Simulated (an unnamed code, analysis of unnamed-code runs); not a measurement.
# Na-H pair in ZnO: local vibrational mode, PBE

Aim: the local vibrational mode of the Na-H pair in ZnO, to be set beside the measurement. Set-up: PBE, 72-site cell, PBE lattice, 420 eV, k: the single point 1/4 1/4 1/4, anharmonic cut along the mode. The model is a cell of 72 host atoms with Na put on another atom's site and H put in between. The frequencies come from force constants among the defect atom and its neighbours, with the masses of the isotopes named.

What was measured. O-H stretch, 1H: 3304 cm⁻¹ at 9 K, by FTIR absorption (“Critical increase in Na-doping facilitates acceptor band movements that yields ~180 meV shallow hole conduction in ZnO bulk crystals”, 2017, pmc:5341155).

Calculated with the unnamed code; plane-wave PAW DFT, PBE; relaxation of all atoms of a defect supercell.

## (1) The structure

The cell holds 73 atoms: 35 Zn, 36 O, 1 Na and 1 H. Its edges and angles: a = 9.839 Å, b = 9.839 Å, c = 10.587 Å, α = 90.0°, β = 90.0°, γ = 120.0°. It derives from ZnO (space group P6_3mc). Nearest the centre at fractional (0.556, 0.444, 0.642): O39 at 0.50 Å, H73 at 1.51 Å, Na38 at 1.51 Å, Zn61 at 2.21 Å, Zn29 at 2.21 Å, Zn37 at 2.21 Å, O60 at 2.86 Å, O28 at 2.86 Å.

The host's primitive cell comes from a first run (plane-wave PAW DFT, PBE; relaxation of the host's cell and atoms): vectors of 3.280, 3.280 and 5.293 Å. That is 12.33 Å³ an atom, 3.6 % over the diffraction cell's volume. The supercell is built on it.

## (2) Relaxation, charge 0

Every later number rests on the structure around the defect, so the atoms are relaxed at the host's lattice first.

File relax/input.yaml:

```yaml
relax:
  f_tol: 0.01
  max_steps: 80
  random_displacement: { amplitude: 0.02, seed: 368 }
crystal:
  lattice:
    - [9.83855992, 0.0, 0.0]
    - [-4.91927996, 8.52044283, 0.0]
    - [0.0, 0.0, 10.58650209]
  atoms:
    - { symbol: Zn, position: [0.111111111, 0.222222222, 0.249983552] }
    - { symbol: Zn, position: [0.222222222, 0.111111111, -1.6448e-05] }
    - { symbol: O, position: [0.222222222, 0.111111111, 0.189521448] }
    - { symbol: O, position: [0.111111111, 0.222222222, 0.439521448] }
    - { symbol: Zn, position: [0.111111111, 0.222222222, 0.749983552] }
    - { symbol: Zn, position: [0.222222222, 0.111111111, 0.499983552] }
    - { symbol: O, position: [0.222222222, 0.111111111, 0.689521448] }
    - { symbol: O, position: [0.111111111, 0.222222222, 0.939521448] }
    - { symbol: Zn, position: [0.111111111, 0.555555556, 0.249983552] }
    - { symbol: Zn, position: [0.222222222, 0.444444444, -1.6448e-05] }
    - { symbol: O, position: [0.222222222, 0.444444444, 0.189521448] }
    - { symbol: O, position: [0.111111111, 0.555555556, 0.439521448] }
    - { symbol: Zn, position: [0.111111111, 0.555555556, 0.749983552] }
    - { symbol: Zn, position: [0.222222222, 0.444444444, 0.499983552] }
    - { symbol: O, position: [0.222222222, 0.444444444, 0.689521448] }
    - { symbol: O, position: [0.111111111, 0.555555556, 0.939521448] }
    - { symbol: Zn, position: [0.111111111, 0.888888889, 0.249983552] }
    - { symbol: Zn, position: [0.222222222, 0.777777778, -1.6448e-05] }
    - { symbol: O, position: [0.222222222, 0.777777778, 0.189521448] }
    - { symbol: O, position: [0.111111111, 0.888888889, 0.439521448] }
    - { symbol: Zn, position: [0.111111111, 0.888888889, 0.749983552] }
    - { symbol: Zn, position: [0.222222222, 0.777777778, 0.499983552] }
    - { symbol: O, position: [0.222222222, 0.777777778, 0.689521448] }
    - { symbol: O, position: [0.111111111, 0.888888889, 0.939521448] }
    - { symbol: Zn, position: [0.444444444, 0.222222222, 0.249983552] }
    - { symbol: Zn, position: [0.555555556, 0.111111111, -1.6448e-05] }
    - { symbol: O, position: [0.555555556, 0.111111111, 0.189521448] }
    - { symbol: O, position: [0.444444444, 0.222222222, 0.439521448] }
    - { symbol: Zn, position: [0.444444444, 0.222222222, 0.749983552] }
    - { symbol: Zn, position: [0.555555556, 0.111111111, 0.499983552] }
    - { symbol: O, position: [0.555555556, 0.111111111, 0.689521448] }
    - { symbol: O, position: [0.444444444, 0.222222222, 0.939521448] }
    - { symbol: Zn, position: [0.444444444, 0.555555556, 0.249983552] }
    - { symbol: Zn, position: [0.555555556, 0.444444444, -1.6448e-05] }
    - { symbol: O, position: [0.555555556, 0.444444444, 0.189521448] }
    - { symbol: O, position: [0.444444444, 0.555555556, 0.439521448] }
    - { symbol: Zn, position: [0.444444444, 0.555555556, 0.749983552] }
    - { symbol: Na, position: [0.555555556, 0.444444444, 0.499983552] }
    - { symbol: O, position: [0.555555556, 0.444444444, 0.689521448] }
    - { symbol: O, position: [0.444444444, 0.555555556, 0.939521448] }
    - { symbol: Zn, position: [0.444444444, 0.888888889, 0.249983552] }
    - { symbol: Zn, position: [0.555555556, 0.777777778, -1.6448e-05] }
    - { symbol: O, position: [0.555555556, 0.777777778, 0.189521448] }
    - { symbol: O, position: [0.444444444, 0.888888889, 0.439521448] }
    - { symbol: Zn, position: [0.444444444, 0.888888889, 0.749983552] }
    - { symbol: Zn, position: [0.555555556, 0.777777778, 0.499983552] }
    - { symbol: O, position: [0.555555556, 0.777777778, 0.689521448] }
    - { symbol: O, position: [0.444444444, 0.888888889, 0.939521448] }
    - { symbol: Zn, position: [0.777777778, 0.222222222, 0.249983552] }
    - { symbol: Zn, position: [0.888888889, 0.111111111, -1.6448e-05] }
    - { symbol: O, position: [0.888888889, 0.111111111, 0.189521448] }
    - { symbol: O, position: [0.777777778, 0.222222222, 0.439521448] }
    - { symbol: Zn, position: [0.777777778, 0.222222222, 0.749983552] }
    - { symbol: Zn, position: [0.888888889, 0.111111111, 0.499983552] }
    - { symbol: O, position: [0.888888889, 0.111111111, 0.689521448] }
    - { symbol: O, position: [0.777777778, 0.222222222, 0.939521448] }
    - { symbol: Zn, position: [0.777777778, 0.555555556, 0.249983552] }
    - { symbol: Zn, position: [0.888888889, 0.444444444, -1.6448e-05] }
    - { symbol: O, position: [0.888888889, 0.444444444, 0.189521448] }
    - { symbol: O, position: [0.777777778, 0.555555556, 0.439521448] }
    - { symbol: Zn, position: [0.777777778, 0.555555556, 0.749983552] }
    - { symbol: Zn, position: [0.888888889, 0.444444444, 0.499983552] }
    - { symbol: O, position: [0.888888889, 0.444444444, 0.689521448] }
    - { symbol: O, position: [0.777777778, 0.555555556, 0.939521448] }
    - { symbol: Zn, position: [0.777777778, 0.888888889, 0.249983552] }
    - { symbol: Zn, position: [0.888888889, 0.777777778, -1.6448e-05] }
    - { symbol: O, position: [0.888888889, 0.777777778, 0.189521448] }
    - { symbol: O, position: [0.777777778, 0.888888889, 0.439521448] }
    - { symbol: Zn, position: [0.777777778, 0.888888889, 0.749983552] }
    - { symbol: Zn, position: [0.888888889, 0.777777778, 0.499983552] }
    - { symbol: O, position: [0.888888889, 0.777777778, 0.689521448] }
    - { symbol: O, position: [0.777777778, 0.888888889, 0.939521448] }
    - { symbol: H, position: [0.555555999, 0.444444001, 0.784609448] }
basis:
  ecutwfc: 420
  xc_grid: 2
hamiltonian:
  xc: pbe
kpoints:
  mp_grid: { grid: [1, 1, 1], shift: [0.25, 0.25, 0.25] }
scf:
  occupations: { method: fermi_dirac, width: 0.01 }
  max_iter: 120
output:
  forces: true
checkpoint:
  write: "../relax.run"
  compress: false
  write_wavefunctions: true
  write_every: 100000
```

Launch:

```
> dft run input.yaml --threads 4 --pin off --max-ram 7536MiB --backend cpu --events-out ev --progress --plain --runs-dir out
```

Numbers of over 12 decimals in the logs are rounded to 6 here.

Output:

```text
[... repeated set-up lines and file paths are left out, and long positions are rounded to six places ...]
Engine: dft, aarch64-unknown-linux-gnu
Pseudopotentials: kind: paw
Pseudopotential: Zn, paw, valence charge 12, recommended cutoff 420 eV (normal), Zn.paw
Pseudopotential: O, paw, valence charge 6, recommended cutoff 420 eV (normal), O.paw
Pseudopotential: Na, paw, valence charge 9, recommended cutoff 420 eV (normal), Na.paw
Pseudopotential: H, paw, valence charge 1, recommended cutoff 420 eV (normal), H.paw
Functional definition: PBE
  parameter kappa = 0.804
  parameter beta = 0.066725
  exchange = pbe_x(kappa = kappa, mu = beta*pi^2/3)
  correlation = pbe_c(beta = beta)
Crystal: 73 atoms, lattice volume = 887.455 Å³
Basis set: ecut = 420 eV, 17351 PW (Γ), exchange–correlation on 144×144×144 points (8 copies of the dense FFT grid, shifted against one another)
Bands: 396, of which v1, the nominal top of the filled ones, is band 323 counted from 1 (322 counted from 0)
Symmetry: 1 space group operations
k-points: 1
Non-local potential: Zn, projectors of the file, l = 0: 2, l = 1: 2, l = 2: 3, l = 3: 1
Non-local potential: O, projectors of the file, l = 0: 2, l = 1: 2, l = 2: 1
Non-local potential: Na, projectors of the file, l = 0: 3, l = 1: 2, l = 2: 1
Non-local potential: H, projectors of the file, l = 0: 2, l = 1: 1
PAW form: soft (Blöchl's): semilocal exchange-correlation on the pseudo side does not see the compensation charge
PAW one-centre angular grid: Zn, 590 points (default); XC on 64 Gauss nodes
PAW one-centre angular grid: O, 110 points (default); XC on 64 Gauss nodes
PAW one-centre angular grid: Na, 110 points (default); XC on 64 Gauss nodes
PAW one-centre angular grid: H, 110 points (default); XC on 64 Gauss nodes
Initial density: superposition of atomic densities (neutral atoms: chi_scale 0, normalization atom), corrected by the library's trained network
Initial wavefunctions: pseudopotential atomic-orbital guess
Functional: x = pbe(κ = 0.804, μ = 0.219515), c = pbe(β = 0.066725)
SCF iter   1: F=—  HF=-138108.262769 eV  |F-HF|=—  |Δ(HF+E_count)|=         —  Δρ=2.11e-3  dr2=2.95e-2  ethr=1.77e-3  ⟨swp⟩=6.0  Hψ=1641  notcnv=0  defer=6
preconditioner: auto → Resta (q_TF=auto, 2.588 Å⁻¹)  ε∞=7.3  [insulator: Δε(μ)=1.970 eV  Ē_g=12.635 eV  σ=0.010 eV  W_gap=1.00  n_scr=242 (ndim 8)  ℏωp=31.6 eV  f_vac=0.044  D(μ)=0.00/eV (n_scr^D=0)  ε∞_Penn≈7.3]
SCF iter   2: F=—  HF=-138108.261616 eV  |F-HF|=—  |Δ(HF+E_count)|=   1.15e-3  Δρ=1.00e-3  dr2=5.90e-3  ethr=4.57e-6  ⟨swp⟩=2.0  Hψ=783  notcnv=0  defer=69
SCF iter   3: F=—  HF=-138108.262973 eV  |F-HF|=—  |Δ(HF+E_count)|=   1.36e-3  Δρ=4.18e-4  dr2=2.18e-3  ethr=9.13e-7  ⟨swp⟩=2.0  Hψ=614  notcnv=0  defer=69
SCF iter   4: F=—  HF=-138108.263371 eV  |F-HF|=—  |Δ(HF+E_count)|=   3.98e-4  Δρ=1.60e-4  dr2=2.63e-4  ethr=3.38e-7  ⟨swp⟩=2.0  Hψ=653  notcnv=0  defer=69
SCF iter   5: F=—  HF=-138108.263363 eV  |F-HF|=—  |Δ(HF+E_count)|=   8.50e-6  Δρ=7.87e-5  dr2=6.77e-5  ethr=4.07e-8  ⟨swp⟩=2.0  Hψ=610  notcnv=0  defer=69
SCF iter   6: F=—  HF=-138108.263372 eV  |F-HF|=—  |Δ(HF+E_count)|=   9.63e-6  Δρ=3.99e-5  dr2=1.44e-5  ethr=1.05e-8  ⟨swp⟩=2.0  Hψ=649  notcnv=0  defer=69
SCF iter   7: F=-138108.263371 eV  HF=-138108.263371 eV  |F-HF|=2.30e-7  |Δ(HF+E_count)|=   1.83e-6  Δρ=1.48e-5  dr2=1.85e-6  ethr=3.87e-10  ⟨swp⟩=3.0  Hψ=1504  notcnv=0
SCF 1 converged in 7 iterations: F = -138108.263371 eV  dr2 = 1.85e-6
  greatest PAW one-centre occupation: 1.001 electrons in one spin orbital (limit 2), on the Na atom at site 37 (counted from 0), in its partial waves of l = 1
relax step   1: F+E_penalty+E_count = -138108.26337081 eV  Δ(F+E_penalty+E_count) = +0.000e0 eV  max|allowed force component| = 3.303e0 eV/Å  Δτ_max = 0.0000 Å  (7 SCF iters, dr2 threshold 2.50e-6 eV, accepted)
[... the SCF cycles and remarks between the steps are left out from here to the last step ...]
relax step   2: F+E_penalty+E_count = -138109.44359707 eV  Δ(F+E_penalty+E_count) = -1.180e0 eV  max|allowed force component| = 2.324e0 eV/Å  Δτ_max = 0.1393 Å  (7 SCF iters, dr2 threshold 1.00e-4 eV, accepted)
relax step   3: F+E_penalty+E_count = -138110.07484132 eV  Δ(F+E_penalty+E_count) = -6.312e-1 eV  max|allowed force component| = 5.971e-1 eV/Å  Δτ_max = 0.1996 Å  (7 SCF iters, dr2 threshold 1.00e-4 eV, accepted)
relax step   4: F+E_penalty+E_count = -138110.10310514 eV  Δ(F+E_penalty+E_count) = -2.826e-2 eV  max|allowed force component| = 3.290e-2 eV/Å  Δτ_max = 0.0489 Å  (6 SCF iters, dr2 threshold 2.35e-5 eV, accepted)
relax step   5: F+E_penalty+E_count = -138110.10429134 eV  Δ(F+E_penalty+E_count) = -1.186e-3 eV  max|allowed force component| = 1.746e-2 eV/Å  Δτ_max = 0.0070 Å  (8 SCF iters, accepted)
SCF iter   1: F=—  HF=-138110.104390 eV  |F-HF|=—  |Δ(HF+E_count)|=         —  Δρ=3.11e-4  dr2=3.89e-4  ethr=5.38e-7  ⟨swp⟩=4.0  Hψ=973  notcnv=0  defer=67
SCF iter   2: F=—  HF=-138110.104264 eV  |F-HF|=—  |Δ(HF+E_count)|=   1.26e-4  Δρ=1.53e-4  dr2=9.49e-5  ethr=6.02e-8  ⟨swp⟩=3.0  Hψ=779  notcnv=0  defer=67
SCF iter   3: F=—  HF=-138110.104551 eV  |F-HF|=—  |Δ(HF+E_count)|=   2.87e-4  Δρ=2.89e-5  dr2=7.34e-6  ethr=1.47e-8  ⟨swp⟩=3.0  Hψ=653  notcnv=0  defer=67
SCF iter   4: F=—  HF=-138110.104551 eV  |F-HF|=—  |Δ(HF+E_count)|=   2.92e-7  Δρ=1.52e-5  dr2=2.04e-6  ethr=1.14e-9  ⟨swp⟩=2.0  Hψ=651  notcnv=0  defer=67
SCF iter   5: F=—  HF=-138110.104550 eV  |F-HF|=—  |Δ(HF+E_count)|=   2.13e-7  Δρ=6.24e-6  dr2=4.14e-7  ethr=3.16e-10  ⟨swp⟩=2.0  Hψ=651  notcnv=0  defer=67
SCF iter   6: F=—  HF=-138110.104550 eV  |F-HF|=—  |Δ(HF+E_count)|=   3.55e-8  Δρ=3.67e-6  dr2=1.30e-7  ethr=1.55e-11  ⟨swp⟩=5.0  Hψ=1556  notcnv=0
SCF iter   7: F=-138110.104550 eV  HF=-138110.104550 eV  |F-HF|=1.72e-9  |Δ(HF+E_count)|=   4.27e-8  Δρ=1.26e-6  dr2=1.79e-8  ethr=1.55e-11  ⟨swp⟩=5.0  Hψ=1282  notcnv=0
SCF 6 converged in 7 iterations: F = -138110.104550 eV  dr2 = 1.79e-8
relax step   6: F+E_penalty+E_count = -138110.10455033 eV  Δ(F+E_penalty+E_count) = -2.590e-4 eV  max|allowed force component| = 6.988e-3 eV/Å  Δτ_max = 0.0034 Å  (7 SCF iters, accepted)
NSCF: frozen V_eff on 1 k-points
the band table was solved once a step of the walk had ended and its energy, with any forces and stress, was formed, with the checks that follow a solve (1364 applications of the Hamiltonian). They found nothing against the state; [...]
SCF converged after 7 iterations
Free energy (F): -138110.104550 eV
Harris-Foulkes:  -138110.104550 eV  (|F-HF|=1.72e-9)
Internal energy: -138110.104550 eV  (E = F + TS)
E sigma→0 (E₀):  -138110.104550 eV
Fermi energy:    7.714417 eV
--- Per-component energies (eV) ---
  E_band       = 671.377962
  E_kinetic    = 10994.766449
  E_local      = -72838.698663  (includes V_loc(G=0)·N_el)
  E_nonlocal   = 23528.768706
  E_hartree    = 29835.839699
  E_xc         = -7464.685782
  E_vxc        = -5219.528225  (∫ρ·V_xc dr)
  E_paw        = -70078.627207  (= ΣΔE_a)
  E_vpaw       = -15465.686096  (= ΣTr[D̂ρ^β])
  E_aug_tail   = 0.073942  (compensation charges beyond the density's cutoff)
  E_ewald      = -52087.541693
  E_smearing   = -0.000000  (= −TS)
  E_closure    = -0.000000  (closes the sum)
  Σ components = -138110.104550   (vs F -138110.104550, Δ=0.00e0)
--- Forces (eV/Å), atoms counted from 1 ---
  atom   1  Zn    -0.00062304    -0.00029377    -0.00031665
  atom   2  Zn    -0.00016800    -0.00189084    -0.00011105
  [... 25 atoms left out ...]
  atom  28  O     -0.00010763     0.00233878     0.00295968
  atom  29  Zn     0.00029186     0.00338212    -0.00336275
  [... 1 atom left out ...]
  atom  31  O      0.00079341    -0.00077444    -0.00006704
  [... 4 atoms left out ...]
  atom  36  O      0.00251065    -0.00109745     0.00273530
  atom  37  Zn    -0.00115012     0.00087921    -0.00344042
  atom  38  Na    -0.00043241     0.00066752    -0.00258005
  atom  39  O      0.00620401    -0.00314730     0.00261747
  [... 20 atoms left out ...]
  atom  60  O     -0.00174445    -0.00251236     0.00105851
  atom  61  Zn    -0.00328390    -0.00223785     0.00079170
  [... 11 atoms left out ...]
  atom  73  H     -0.00698848     0.00177081    -0.00236817
  max |Σ_I F_I| component: 5.17e-4 eV/Å
--- Band table (eV) ---
  k-point 0: bands = ["-42.3685", "-14.3907", "-14.3341", "-14.3334", [... 388 left out ...] "16.6235", "16.6674", "16.7883", "16.8425"]
--- Relaxed structure (6 steps of the walk, 6 accepted, 0 SCFs on fresh bases) ---
  F+E_penalty+E_count = -138110.10455033 eV   max|allowed force component| = 6.988e-3 eV/Å
  atoms:
    - { symbol: Zn, position: [0.110743, 0.222357, 0.249067] }
    - { symbol: Zn, position: [0.221342, 0.110536, 0.000106] }
    [... 25 atoms left out ...]
    - { symbol: O, position: [0.435358, 0.203829, 0.436834] }
    - { symbol: Zn, position: [0.431390, 0.197044, 0.751408] }
    [... 1 atom left out ...]
    - { symbol: O, position: [0.557080, 0.109981, 0.687648] }
    [... 4 atoms left out ...]
    - { symbol: O, position: [0.435619, 0.563906, 0.436848] }
    - { symbol: Zn, position: [0.431836, 0.567786, 0.751738] }
    - { symbol: Na, position: [0.555505, 0.443958, 0.508357] }
    - { symbol: O, position: [0.555361, 0.444343, 0.723174] }
    [... 20 atoms left out ...]
    - { symbol: O, position: [0.795693, 0.564124, 0.436958] }
    - { symbol: Zn, position: [0.802652, 0.568241, 0.751258] }
    [... 11 atoms left out ...]
    - { symbol: H, position: [0.556211, 0.443817, 0.815805] }
```

Elapsed: 1.9 min, on 4 threads of Arm Neoverse V2, shared host; peak memory 2.2 GiB.

Relaxation path:

| step | energy less that of the first step (eV) | largest force component (eV/Å) |
| --- | --- | --- |
| 1 | 0.0000 | 3.3032 |
| 2 | -1.1802 | 2.3244 |
| 3 | -1.8115 | 0.5971 |
| 4 | -1.8397 | 0.0329 |
| 5 | -1.8409 | 0.0175 |
| 6 | -1.8412 | 0.0070 |

The atoms that moved most (Å, from the sites as typed, ahead of the random displacement, the mean shift of all atoms taken out):

| atom | dx | dy | dz | length |
| --- | --- | --- | --- | --- |
| O39 | 0.000 | 0.001 | 0.355 | 0.355 |
| H73 | 0.011 | -0.004 | 0.329 | 0.329 |
| Zn61 | 0.184 | 0.110 | 0.013 | 0.214 |
| Zn29 | -0.003 | -0.213 | 0.014 | 0.213 |
| Zn37 | -0.183 | 0.106 | 0.018 | 0.212 |
| O28 | 0.002 | -0.155 | -0.029 | 0.158 |
| O60 | 0.135 | 0.075 | -0.028 | 0.157 |
| O36 | -0.127 | 0.073 | -0.029 | 0.149 |

Neighbours of the ideal centre at the end:

| atom | distance (Å) |
| --- | --- |
| O39 | 0.856 |
| Na38 | 1.418 |
| H73 | 1.837 |
| Zn61 | 2.401 |
| Zn37 | 2.403 |
| Zn29 | 2.404 |
| O36 | 2.982 |
| O60 | 2.985 |
| O28 | 2.989 |

Neighbours of the added atoms: H73: O39 0.98, Zn34 2.09, Zn61 2.21 Å.

This step gave:

```yaml
free_energy: -138110.1046 eV
```

The relaxation ends 25 meV an atom lower than the displaced start, with a largest force component of 0.0070 eV/Å.

[end of part 1 of 2]

[Logs are printed without paths, hosts, clocks, repeated set-up lines and the standing remarks that a program may print on its own settings, such as how far it seeks lower states.]

[Hosts, paths, dates, database ids (printed as entryN), source tags and the programs' standing remarks are cut or masked in the printed files.]

[For some hosts the program warned that the k-mesh of the response run may be too coarse for force constants and the static dielectric constant; such warnings are not shown here.]
